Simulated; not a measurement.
# NaGdS2: parallel and opposed starts

Wanted: the moments of NaGdS2 and the energy of each order that was tried.

Program: an electronic-structure code. Level of theory: PBEsol with U = 6 eV on Gd f; plane-wave spin-polarised DFT, collinear, default PAW files, self-consistent single point. Results are calculated unless marked as measured.

## Step 1: The starting structure

The structure is trigonal, space group R-3m (No. 166). Conventional cell: a = 4.014 Å, b = 4.014 Å, c = 19.878 Å, α = 90.00°, β = 90.00°, γ = 120.00°. Nearest to Na lie 6 S at 2.93 Å. Nearest to Gd lie 6 S at 2.77 Å. Nearest to S lie 3 Gd at 2.77 Å and 3 Na at 2.93 Å. Farther neighbours and most contacts between anions are not listed.

Structure file:

```cif
data_structure
_symmetry_space_group_name_H-M 'P 1'
_symmetry_Int_Tables_number 1
_cell_length_a 7.0195
_cell_length_b 7.0195
_cell_length_c 7.0195
_cell_angle_alpha 33.225
_cell_angle_beta 33.225
_cell_angle_gamma 33.225
_cell_volume 92.45
loop_
_atom_site_label
_atom_site_type_symbol
_atom_site_fract_x
_atom_site_fract_y
_atom_site_fract_z
_atom_site_occupancy
Na1 Na 0.00000 0.00000 0.00000 1
Gd2 Gd 0.50000 0.50000 0.50000 1
S3 S 0.24332 0.24332 0.24332 1
S4 S 0.75668 0.75668 0.75668 1
```

## Step 2: Start 1: ferro +

A self-consistent run from these starting moments shows which magnetic state they lead to.

All moments start parallel, the simplest order.

Contents of input.yaml:

```yaml
crystal:
  lattice:
    - [2.0069, 1.1586842552, 6.626]
    - [-2.0069, 1.1586842552, 6.626]
    - [0.0, -2.3173685105, 6.626]
  atoms:
    - { symbol: Na, position: [0.0, 0.0, 0.0] }
    - { symbol: Gd, position: [0.5, 0.5, 0.5], spin: 7.0 }
    - { symbol: S, position: [0.24332, 0.24332, 0.24332] }
    - { symbol: S, position: [0.75668, 0.75668, 0.75668] }
magnetization:
  spin_polarized: true
kpoints:
  mp_grid: { grid: [8, 8, 8] }
hamiltonian:
  xc: pbesol
  hubbard:
    sites: [{ species: Gd, l: f, u_eff: 6.0 }]
    projectors: ortho-atomic
scf:
  occupations: { method: fermi_dirac, width: 0.05 }
  lower_state_search: "off"
checkpoint:
  write: ground.run
  compress: false
  write_wavefunctions: false
  write_every: 100000
```

Started as:

```console
> dft run input.yaml --threads 4 --pin off --max-ram 8192MiB --backend cpu --events-out ev --progress --plain --runs-dir out
```

Then come: order 2, typed as antiferro q=(0,0,1/2) +−; energies of the orders. Settings of the main run: cutoff 420 eV, 8×8×8 k-mesh, Fermi-Dirac occupations, smearing width 0.05 eV, search for lower states off, start orbitals atoms, PAW set soft 2.

In doubt: couplings from runs with rigid moments are approximate, which bears on exchange couplings and what follows from them.

**Question.** What will these runs give for the largest site moment in that state?

Of the runs that finished, the antiferromagnetic state from the start «antiferro q=(0,0,1/2) +−» lies lowest, with moments up to 6.98 μB, 0.45 meV a magnetic atom below the next, a ferromagnetic state. The two lowest states lie so close that the mesh, the functional or spin–orbit coupling could swap them. The moments on Gd change by no more than 1 % between the orders, so they keep their size.

| Property | Result |
| --- | --- |
| lowest state found | antiferromagnetic (started as antiferro q=(0,0,1/2) +−) |
| largest site moment in that state | 6.98 μB |
| net moment a cell in that state | 0 μB |
| next state | ferromagnetic, 0.455 meV a magnetic atom higher |

A coupling run on the lowest state with moments reads a negative rotation (-0.14 meV a cell at q = (0.12, -0.12, 0.00) of its cell, a point of a coarse mesh), so another order, collinear or not, may lie lower; for orders in the ranking the self-consistent energies outweigh this reading.

Measured cost of this study's runs, whether or not they are used above (PBEsol+U, spin-polarised, NaGdS2, cutoff 420 eV), all on 4 threads of Arm Neoverse V1, shared host:

| run | atoms | k-mesh | wall time |
| --- | --- | --- | --- |
| SCF | 4 | 8×8×8 | 6.5 s |
| SCF | 8 | 8×8×4 | 24 s |
| SCF, exchange couplings and bands, from a saved state | 8 | 8×8×4 | 3.2 min |

Each time is that of one step. Some steps read the files of earlier runs, which need not all be listed here.

[Logs and program files are shortened in this print: banners, set-up blocks, solver, clock and traceback lines can be left out without a mark of their own.]

[Logs are printed without paths, hosts, clocks, repeated set-up lines and the standing remarks that a program may print on its own settings, such as how far it seeks lower states.]

[Hosts, paths, dates, database ids (printed as entryN), source tags and the programs' standing remarks are cut or masked in the printed files.]

[Where a cell is said to come from a database of computed structures, the database is the Materials Project.]
